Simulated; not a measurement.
**LaGe2Pd2 (I4/mmm): from the cell to its phonons**

How does LaGe2Pd2 (I4/mmm) vibrate, and is this structure a minimum?

Program: an electronic-structure code. Level of theory: DFT PBEsol, scalar-relativistic, plane waves, PAW. Results are calculated unless marked as measured.

Most raw output is cut from this account.

### Step 1. The starting structure

Symmetry: I4/mmm, No. 139, tetragonal system. The conventional cell has a = 4.390 Å, b = 4.390 Å, c = 10.104 Å, α = 90.00°, β = 90.00°, γ = 90.00°. Nearest to La lie 8 Pd at 3.35 Å and 8 Ge at 3.35 Å. Ge has 1 Ge at 2.51 Å and 4 Pd at 2.54 Å and 4 La at 3.35 Å nearest. Nearest to Pd lie 4 Ge at 2.54 Å and 4 Pd at 3.10 Å and 4 La at 3.35 Å. Farther neighbours are not listed.

### Step 2. Relaxation

The cell and atoms are relaxed, since residual forces and stress would shift the frequencies.

input.yaml reads:

```yaml
crystal:
  lattice:
    - [-2.1947805188, 2.1947805188, 5.0520389675]
    - [2.1947805188, -2.1947805188, 5.0520389675]
    - [2.1947805188, 2.1947805188, -5.0520389675]
  atoms:
    - { symbol: La, position: [0.0, 0.0, 0.0] }
    - { symbol: Ge, position: [0.62413204, 0.62413204, 0.0] }
    - { symbol: Ge, position: [0.37586796, 0.37586796, 0.0] }
    - { symbol: Pd, position: [0.25, 0.75, 0.5] }
    - { symbol: Pd, position: [0.75, 0.25, 0.5] }
kpoints:
  mp_grid: { grid: [10, 10, 10] }
hamiltonian:
  xc: pbesol
scf:
  occupations: { method: gaussian, width: 0.1 }
output:
  forces: true
  stress: true
  eigenvalues: true
relax:
  adjacent_minimum: "off"
  f_tol: 0.005
  max_steps: 80
  cell: { stress_tol: 0.05 }
```

Started as:

```sh
> dft run input.yaml --threads 16 --pin off --max-ram 61440MiB --backend cuda --events-out ev --progress --plain --runs-dir out
```

Elapsed: 5.9 s, on 1 × NVIDIA GB200 with 16 threads of Arm Neoverse V2, shared host; peak memory 1.2 GiB; 21 s of CPU time.

Relaxation path:

| step | energy less that of the first step (eV) | largest force component (eV/Å) | pressure (GPa) | volume (Å³) |
| --- | --- | --- | --- | --- |
| 1 | 0.0000 | 0.1503 | -3.09 | 97.34 |
| 2 | -0.0220 | 0.0501 | 1.52 | 93.64 |
| 3 | -0.0270 | 0.0119 | -0.06 | 94.81 |
| 4 | -0.0270 | 0.0056 | 0.00 | 94.76 |
| 5 | -0.0270 | 0.0120 | 0.00 | 94.78 |
| 6 | -0.0270 | 0.0012 | 0.00 | 94.77 |
| 7* | -0.0265 | 0.0011 | 0.01 | 94.77 |

Relaxation steps marked * repeat the geometry before them on a plane-wave basis chosen anew for their cell, so energy and pressure can jump there. Relaxation step 5 was tried and not accepted.

The run keeps the 16 symmetry operations that it works with, so distortions that break them were not tested.

| conventional cell, symmetrised | before | after | change |
| --- | --- | --- | --- |
| a (Å) | 4.390 | 4.337 | -1.2 % |
| b (Å) | 4.390 | 4.337 | -1.2 % |
| c (Å) | 10.104 | 10.078 | -0.3 % |
| volume (Å³/atom) | 19.47 | 18.95 | -2.6 % |

Final coordinates:

```xyz
5
Lattice="-2.1683 2.1683 5.0392 2.1683 -2.1683 5.0392 2.1683 2.1683 -5.0392" Properties=species:S:1:pos:R:3 pbc="T T T"
La    0.0000    0.0000    0.0000
Ge    0.0000    0.0000    6.2876
Ge    0.0000    0.0000    3.7908
Pd    2.1683    0.0000    2.5196
Pd    0.0000    2.1683    2.5196
```

Numbers from this step:

| Item | Value |
| --- | --- |
| pressure | 0.007926 GPa |
| volume per atom | 18.95 Å³ |
| gap on the k-mesh | 0 eV |

In this step the volume went from 19.47 to 18.95 Å³/atom.

### Step 3. Tight relaxation

Phonons need a cell at rest on their own settings, so the relaxation is repeated with tight tolerances on forces and stress on the k mesh and occupations of the first response run.

input.yaml reads:

```yaml
crystal:
  lattice:
    - [-2.168290959, 2.168290959, 5.0392022138]
    - [2.168290959, -2.168290959, 5.0392022138]
    - [2.168290959, 2.168290959, -5.0392022138]
  atoms:
    - { symbol: La, position: [0.0, 0.0, 0.0] }
    - { symbol: Ge, position: [0.6238734972, 0.6238734972, 0.0] }
    - { symbol: Ge, position: [0.3761265028, 0.3761265028, 0.0] }
    - { symbol: Pd, position: [0.25, 0.75, 0.5] }
    - { symbol: Pd, position: [0.75, 0.25, 0.5] }
kpoints:
  mp_grid: { grid: [12, 12, 12] }
hamiltonian:
  xc: pbesol
scf:
  occupations: { method: methfessel_paxton, width: 0.15 }
output:
  forces: true
  stress: true
  eigenvalues: true
relax:
  adjacent_minimum: "off"
  f_tol: 0.001
  max_steps: 60
  cell: { stress_tol: 0.01 }
```

It took 5.2 s on 1 × NVIDIA GB200 with 16 threads; peak memory 1.1 GiB.

Little changed from the start: no atom moved by 0.005 Å and no cell edge by 0.1 %.

This step gave:

```
pressure : 0.005990 GPa
```

The largest force component left is 0.35 meV/Å and the pressure is 0.006 GPa, within the tolerances set. The cell now holds 18.95 Å³/atom.

### Step 4. Modes at Γ

The zone centre comes first: it holds the modes that light can see, as far as symmetry allows. No field response is asked, since the mesh shows no gap.

input.yaml, the sections that differ from step 3:

```yaml
crystal:
  lattice:
    - [-2.1679568333, 2.1679568333, 5.0408440645]
    - [2.1679568333, -2.1679568333, 5.0408440645]
    - [2.1679568333, 2.1679568333, -5.0408440645]
  atoms:
    - { symbol: La, position: [0.0, 0.0, 0.0] }
    - { symbol: Ge, position: [0.6237870899, 0.6237870899, 0.0] }
    - { symbol: Ge, position: [0.3762129101, 0.3762129101, 0.0] }
    - { symbol: Pd, position: [0.25, 0.75, 0.5] }
    - { symbol: Pd, position: [0.75, 0.25, 0.5] }
output:
  eigenvalues: true
phonons:
  method: dfpt
# kpoints, hamiltonian, scf: as in step 3
# relax: removed
```

Elapsed: 8.2 s, on 1 × NVIDIA GB200 with 16 threads; peak memory 5.1 GiB.

This step gave:

```
sum-rule residual before enforcement                    : 2.25e-5 eV/Å²
point group                                             : 4/mmm
highest optical mode at the zone centre (no LO-TO term) : 228.9 cm⁻¹
lowest optical zone-centre mode                         : 50.4 cm⁻¹
```

Patterns of degenerate modes are one choice out of their space. The modes at Γ (shares of kinetic energy by element, %):

| mode | frequency (cm⁻¹) | symmetry | La % | Ge % | Pd % |
| --- | --- | --- | --- | --- | --- |
| 1 | 0.0 | acoustic | 28 | 29 | 43 |
| 2 | 0.0 | acoustic | 28 | 29 | 43 |
| 3 | 0.0 | acoustic | 28 | 29 | 43 |
| 4 | 50.4 | Eg | 0 | 32 | 68 |
| 5 | 50.4 | Eg | 0 | 32 | 68 |
| 6 | 109.0 | B1g | 0 | 0 | 100 |
| 7 | 109.7 | Eu | 69 | 3 | 27 |
| 8 | 109.7 | Eu | 69 | 3 | 27 |
| 9 | 120.3 | A2u | 72 | 16 | 13 |
| 10 | 176.2 | A2u | 0 | 55 | 45 |
| 11 | 197.1 | Eu | 3 | 67 | 30 |
| 12 | 197.1 | Eu | 3 | 67 | 30 |
| 13 | 204.1 | Eg | 0 | 68 | 32 |
| 14 | 204.1 | Eg | 0 | 68 | 32 |
| 15 | 228.9 | A1g | 0 | 100 | 0 |

Displacements in mode 4 (50.4 cm⁻¹), the largest set to 1:
```
La1  0.00  0.00  0.00
Ge2 -0.01 -0.82  0.00
Ge3  0.01  0.82  0.00
Pd4  0.01 -1.00  0.00
Pd5 -0.01  1.00  0.00
```

Displacements in mode 15 (228.9 cm⁻¹), the largest set to 1:
```
La1  0.00  0.00  0.00
Ge2  0.00  0.00 -1.00
Ge3  0.00  0.00  1.00
Pd4  0.00  0.00  0.00
Pd5  0.00  0.00  0.00
```

Before it was imposed, the acoustic sum rule was missed by 2.2e-5 eV/Å². Small misses are needed for a sound result but don't prove that mesh and cutoff are converged. The lowest optical mode is real, 50.4 cm⁻¹.

### Step 5. The dispersion

Stability and thermal properties need the whole zone. Linear response on a 4×4×4 q mesh gives force constants as far as a supercell of that size would.

Changes to input.yaml since step 4:

```diff
@@ -21 +21,8 @@
   method: dfpt
+  qmesh: [4, 4, 4]
+  temperatures: { t_max: 1000, t_step: 50 }
+  qpath:
+    path:
+      - [[0.0, 0.0, 0.0], [0.0, 0.0, 0.5], [-0.0924836, 0.0924836, 0.5], [-0.2962418, 0.2962418, 0.2962418], [0.0, 0.0, 0.0], [0.5, 0.5, -0.5], [0.2962418, 0.7037582, -0.2962418], [0.0, 0.5, 0.0], [0.25, 0.25, 0.25], [0.5, 0.5, -0.0924836], [0.5, 0.5, -0.5]]
+      - [[0.0, 0.0, 0.5], [0.25, 0.25, 0.25]]
+    npoints: 10
```

The job ended after 34 s (1 × NVIDIA GB200 with 16 threads; peak memory 5.5 GiB).

Numbers from this step:

```yaml
sum_rule_residual_before_enforcement: 2.17e-5 eV/Å²
lowest_frequency_on_the_path: 0 cm⁻¹
highest_frequency_on_the_path_or_at_a_solved_wavevector: 237.6 cm⁻¹
mean_frequency: 130.2 cm⁻¹
debye_temperature_second_moment: 265 K
logarithmic_mean_frequency: 115.8 cm⁻¹
lowest_mode_on_the_q_mesh_acoustic_modes_at_gamma_apart: 19.92 cm⁻¹
zero_point_energy_per_atom: 24.21 meV
heat_capacity_at_300_k: 24.01 J/(mol atoms K)
vibrational_entropy_at_300_k: 40.09 J/(mol atoms K)
edges_of_the_widest_gap_between_branches_on_path_and_mesh: 130.5, 153.2 cm⁻¹
```

Frequencies (cm⁻¹) solved at each irreducible wavevector; negative means imaginary. Frequencies by wavevector, by row:

| q in reciprocal lattice units | star | mode 1 | mode 2 | mode 3 | mode 4 | mode 13 | mode 14 | mode 15 |
| --- | --- | --- | --- | --- | --- | --- | --- | --- |
| 0 0 0 | 1 | 0 | 0 | 0 | 50.4 | 204.1 | 204.1 | 228.9 |
| 0 0 0.25 | 4 | 58 | 61.1 | 64.3 | 77.1 | 197.2 | 202 | 226.2 |
| 0 0 -0.5 | 2 | 61.1 | 72 | 79.7 | 95.1 | 189.4 | 195.8 | 211.6 |
| 0 0.25 0 | 8 | 35.7 | 42.6 | 50.4 | 72.1 | 201.9 | 203.1 | 228.7 |
| 0 0.25 0.25 | 16 | 61.7 | 71.5 | 76 | 87.6 | 194.6 | 196.8 | 222.1 |
| 0 -0.5 0 | 4 | 19.9 | 37.2 | 65.2 | 87.1 | 196.7 | 197.7 | 227.7 |
| 0 -0.5 0.25 | 8 | 43.2 | 65.1 | 69.6 | 76.7 | 200.3 | 201.7 | 226.1 |
| 0.25 0.25 0.25 | 2 | 74.8 | 79.1 | 79.1 | 93.5 | 193.4 | 193.4 | 223.3 |
| 0.25 0.25 -0.25 | 2 | 37.9 | 37.9 | 57 | 57 | 207.5 | 207.5 | 230.7 |
| 0.25 -0.5 -0.5 | 8 | 53.4 | 53.7 | 56.9 | 71.9 | 203.8 | 203.8 | 229.7 |
| 0.25 -0.25 0.25 | 4 | 27.1 | 32.6 | 63.8 | 83.7 | 196.8 | 198.2 | 226.6 |
| 0.25 -0.25 -0.5 | 4 | 33.9 | 64.1 | 75.4 | 78.6 | 200.4 | 203.6 | 223.2 |
| -0.5 -0.5 -0.5 | 1 | 56 | 56 | 64 | 64 | 207.7 | 207.7 | 237.6 |

Interpolated from a 4×4×4 q mesh. Phonon branches along the path, in cm⁻¹:

| point | branch 1 | branch 2 | branch 3 | branch 4 | branch 12 | branch 13 | branch 14 | branch 15 |
| --- | --- | --- | --- | --- | --- | --- | --- | --- |
| Γ | 0 | 0 | 0 | 50 | 197 | 204 | 204 | 229 |
| halfway | 58 | 61 | 64 | 77 | 196 | 197 | 202 | 226 |
| X | 61 | 72 | 80 | 95 | 186 | 189 | 196 | 212 |
| halfway | 60 | 73 | 80 | 95 | 186 | 189 | 196 | 212 |
| Y | 57 | 74 | 80 | 93 | 189 | 189 | 197 | 214 |
| halfway | 46 | 66 | 76 | 82 | 193 | 194 | 200 | 222 |
| S | 36 | 40 | 66 | 82 | 195 | 197 | 199 | 226 |
| halfway | 34 | 46 | 48 | 79 | 196 | 201 | 202 | 228 |
| Γ | 0 | 0 | 0 | 50 | 197 | 204 | 204 | 229 |
| halfway | 38 | 38 | 57 | 57 | 195 | 208 | 208 | 231 |
| Z | 56 | 56 | 64 | 64 | 194 | 208 | 208 | 238 |
| halfway | 56 | 60 | 63 | 65 | 195 | 205 | 206 | 232 |
| S1 | 36 | 40 | 66 | 82 | 195 | 197 | 199 | 226 |
| halfway | 26 | 38 | 66 | 85 | 191 | 197 | 198 | 227 |
| N | 20 | 37 | 65 | 87 | 189 | 197 | 198 | 228 |
| halfway | 64 | 74 | 74 | 88 | 188 | 195 | 196 | 224 |
| P | 75 | 79 | 79 | 94 | 185 | 193 | 193 | 223 |
| halfway | 66 | 76 | 80 | 95 | 185 | 191 | 196 | 218 |
| Y1 | 57 | 74 | 80 | 93 | 189 | 189 | 197 | 214 |
| halfway | 37 | 57 | 72 | 77 | 190 | 203 | 205 | 227 |
| Z | 56 | 56 | 64 | 64 | 194 | 208 | 208 | 238 |
| jump to X | 61 | 72 | 80 | 95 | 186 | 189 | 196 | 212 |
| halfway | 68 | 75 | 80 | 96 | 185 | 191 | 195 | 218 |
| P | 75 | 79 | 79 | 94 | 185 | 193 | 193 | 223 |

The phonon density of states has structure finer than the step of the table below, so its rows give means over 10 cm⁻¹, whole bins alone (the curve runs from 1 to 239 cm⁻¹). Peaks (cm⁻¹: height): 91.0: 0.185, 99.0: 0.222, 117.0: 0.190, 171.0: 0.147, 185.0: 0.223, 195.0: 0.278, 227.0: 0.131.

Tetrahedra on a 16×16×20 mesh, mean over bins of 2 cm-1. Interpolated from a 4×4×4 q mesh. Phonon density of states against wavenumber; means over each step:

| wavenumber (cm⁻¹) | phonon density of states (1/cm⁻¹/cell) |
| --- | --- |
| 10 | 5.7e-4 |
| 20 | 0.00338 |
| 30 | 0.0162 |
| 40 | 0.0503 |
| 50 | 0.0653 |
| 60 | 0.0758 |
| 70 | 0.0833 |
| 80 | 0.0789 |
| 90 | 0.121 |
| 100 | 0.173 |
| 110 | 0.0940 |
| 120 | 0.125 |
| 130 | 0.0132 |
| 140 | 0 |
| 150 | 1.7e-4 |
| 160 | 0.00713 |
| 170 | 0.0753 |
| 180 | 0.0520 |
| 190 | 0.166 |
| 200 | 0.177 |
| 210 | 0.0232 |
| 220 | 0.0360 |
| 230 | 0.0616 |

The partial phonon density of states has structure finer than the step of the table below, so its rows give means over 5 cm⁻¹, whole bins alone (the curve runs from -10 to 254 cm⁻¹). Peaks (cm⁻¹: height): Ge 66.5: 0.0297, 171.4: 0.0671, 186.3: 0.129, 196.3: 0.173, 226.3: 0.0937; La 99.8: 0.134; Pd 78.2: 0.0648, 88.2: 0.0520, 118.1: 0.115, 171.4: 0.0388, 196.3: 0.0683.

Phonopy on the run's constants, 15x15x19 mesh, Gaussian sigma 2.0 cm-1. Interpolated from a 4×4×4 q mesh. Partial phonon density of states against wavenumber; means over each step; values in 1/cm⁻¹/cell:

| wavenumber (cm⁻¹) | Ge | La | Pd |
| --- | --- | --- | --- |
| -5 | 4.9e-6 | 4.9e-6 | 5.7e-6 |
| 0 | 3.0e-5 | 3.0e-5 | 4.2e-5 |
| 5 | 2.9e-5 | 2.6e-5 | 4.0e-5 |
| 10 | 2.1e-4 | 2.0e-4 | 3.2e-4 |
| 15 | 4.0e-4 | 3.6e-4 | 6.0e-4 |
| 20 | 0.00112 | 8.1e-4 | 0.00194 |
| 25 | 0.00248 | 0.00132 | 0.00477 |
| 30 | 0.00467 | 0.00218 | 0.00908 |
| 35 | 0.0104 | 0.00396 | 0.0201 |
| 40 | 0.0156 | 0.00509 | 0.0298 |
| 45 | 0.0159 | 0.00467 | 0.0305 |
| 50 | 0.0202 | 0.00470 | 0.0396 |
| 55 | 0.0248 | 0.00511 | 0.0485 |
| 60 | 0.0240 | 0.00530 | 0.0438 |
| 65 | 0.0282 | 0.00553 | 0.0488 |
| 70 | 0.0263 | 0.00457 | 0.0503 |
| 75 | 0.0250 | 0.00502 | 0.0592 |
| 80 | 0.0201 | 0.00732 | 0.0541 |
| 85 | 0.0119 | 0.0194 | 0.0449 |
| 90 | 0.0111 | 0.0688 | 0.0481 |
| 95 | 0.0104 | 0.106 | 0.0387 |
| 100 | 0.0132 | 0.127 | 0.0426 |
| 105 | 0.00821 | 0.0738 | 0.0342 |
| 110 | 0.00737 | 0.0368 | 0.0450 |
| 115 | 0.00869 | 0.0384 | 0.0940 |
| 120 | 0.00521 | 0.0355 | 0.0877 |
| 125 | 0.00264 | 0.0182 | 0.0332 |
| 130 | 9.1e-4 | 0.00265 | 0.00808 |
| 135 | 3.9e-5 | 5.5e-5 | 2.8e-4 |
| 140 | 0 | 0 | 0 |
| 145 | 0 | 0 | 0 |
| 150 | 1.4e-4 | 5.0e-6 | 6.1e-6 |
| 155 | 0.00175 | 6.9e-5 | 1.4e-4 |
| 160 | 0.00568 | 2.4e-4 | 9.7e-4 |
| 165 | 0.0171 | 6.4e-4 | 0.00587 |
| 170 | 0.0526 | 9.7e-4 | 0.0285 |
| 175 | 0.0416 | 4.1e-4 | 0.0249 |
| 180 | 0.0300 | 5.8e-4 | 0.00922 |
| 185 | 0.105 | 0.00303 | 0.0228 |
| 190 | 0.116 | 0.00265 | 0.0342 |
| 195 | 0.156 | 0.00372 | 0.0603 |
| 200 | 0.116 | 0.00265 | 0.0472 |
| 205 | 0.0624 | 0.00163 | 0.0274 |
| 210 | 0.0118 | 3.8e-4 | 0.00504 |
| 215 | 0.00839 | 1.8e-5 | 0.00104 |
| 220 | 0.0303 | 5.9e-5 | 0.00319 |
| 225 | 0.0777 | 2.3e-4 | 0.00625 |
| 230 | 0.0583 | 1.8e-4 | 0.00363 |
| 235 | 0.00844 | 2.2e-5 | 6.0e-4 |
| 240 | 6.7e-4 | 4.0e-7 | 6.1e-5 |
| 245 | 5.3e-6 | 0 | 4.0e-7 |

Harmonic thermodynamic functions per atom, from the density of states. Interpolated from a 4×4×4 q mesh. Thermodynamic functions, by row:

| T (K) | F_vib (meV/atom) | S (J/mol-atom/K) | C_V (J/mol-atom/K) |
| --- | --- | --- | --- |
| 0 | 24.21 | 0 | 0 |
| 50 | 23.22 | 5.892 | 10.34 |
| 100 | 17.5 | 15.97 | 18.43 |
| 200 | -7.21 | 30.55 | 22.93 |
| 300 | -44.11 | 40.09 | 24.01 |
| 400 | -89.43 | 47.06 | 24.41 |
| 500 | -141.1 | 52.53 | 24.6 |
| 600 | -198 | 57.02 | 24.7 |
| 700 | -259.1 | 60.83 | 24.77 |
| 800 | -323.9 | 64.14 | 24.81 |
| 900 | -391.9 | 67.07 | 24.84 |
| 1000 | -462.8 | 69.69 | 24.86 |

Harmonic mean-square displacement, third of the trace. Interpolated from a 4×4×4 q mesh. Mean square displacements, by row:

| T (K) | La1 U_eq (Å²) | Ge2 U_eq (Å²) | Ge3 U_eq (Å²) | Pd4 U_eq (Å²) | Pd5 U_eq (Å²) |
| --- | --- | --- | --- | --- | --- |
| 0 | 0.0013 | 0.00182 | 0.00182 | 0.00184 | 0.00184 |
| 100 | 0.00254 | 0.00361 | 0.00361 | 0.00426 | 0.00426 |
| 300 | 0.00686 | 0.00948 | 0.00948 | 0.01182 | 0.01182 |
| 600 | 0.01358 | 0.01869 | 0.01869 | 0.02346 | 0.02346 |

Symmetry leaves 13 wavevectors to solve. The lowest mode among them, the acoustic zeros apart, lies at q = (0, -0.5, 0) and is real, 19.9 cm⁻¹.

### Step 6. Outcome

```
space group after relaxation (within 0.01 Å)            : I4/mmm
volume per atom                                         : 19.0 Å³
electronic character                                    : no gap on this mesh
highest optical mode at the zone centre (no LO-TO term) : 229 cm⁻¹
lowest optical zone-centre mode                         : 50.4 cm⁻¹
lowest mode on the q mesh (acoustic modes at Γ apart)   : 19.9 cm⁻¹
highest frequency on the path or at a solved wavevector : 238 cm⁻¹
zero-point energy per atom                              : 24.2 meV
heat capacity at 300 K                                  : 24.0 J/(mol atoms K)
vibrational entropy at 300 K                            : 40.1 J/(mol atoms K)
Debye temperature (second moment)                       : 265 K
imaginary modes on the 4×4×4 q mesh                     : none
```

The structure is a minimum as far as tested: no mode is imaginary at the 13 irreducible wavevectors of the 4×4×4 mesh, and the softest away from the acoustic zeros lies at 20 cm⁻¹. The optical modes at Γ span 50 to 229 cm⁻¹. The highest mode in this list at Γ, 228.9 cm⁻¹, is mostly motion of Ge (100 % of the kinetic energy). On the path and the mesh, the widest gap between branches runs from 130 to 153 cm⁻¹. With no gap, or one that is small against the smearing, the frequencies hang on the k mesh and the smearing, most of all near Kohn anomalies. The phonon runs are without spin polarisation, although the cell has an odd electron count. Spin-orbit coupling is left out, which can matter for the heavy elements here. These are harmonic frequencies at zero temperature: anharmonic shifts, linewidths and thermal expansion are left out.

[Logs are printed without paths, hosts, clocks, repeated set-up lines and the standing remarks that a program may print on its own settings, such as how far it seeks lower states.]

[Hosts, paths, dates, database ids (printed as entryN), source tags and the programs' standing remarks are cut or masked in the printed files.]
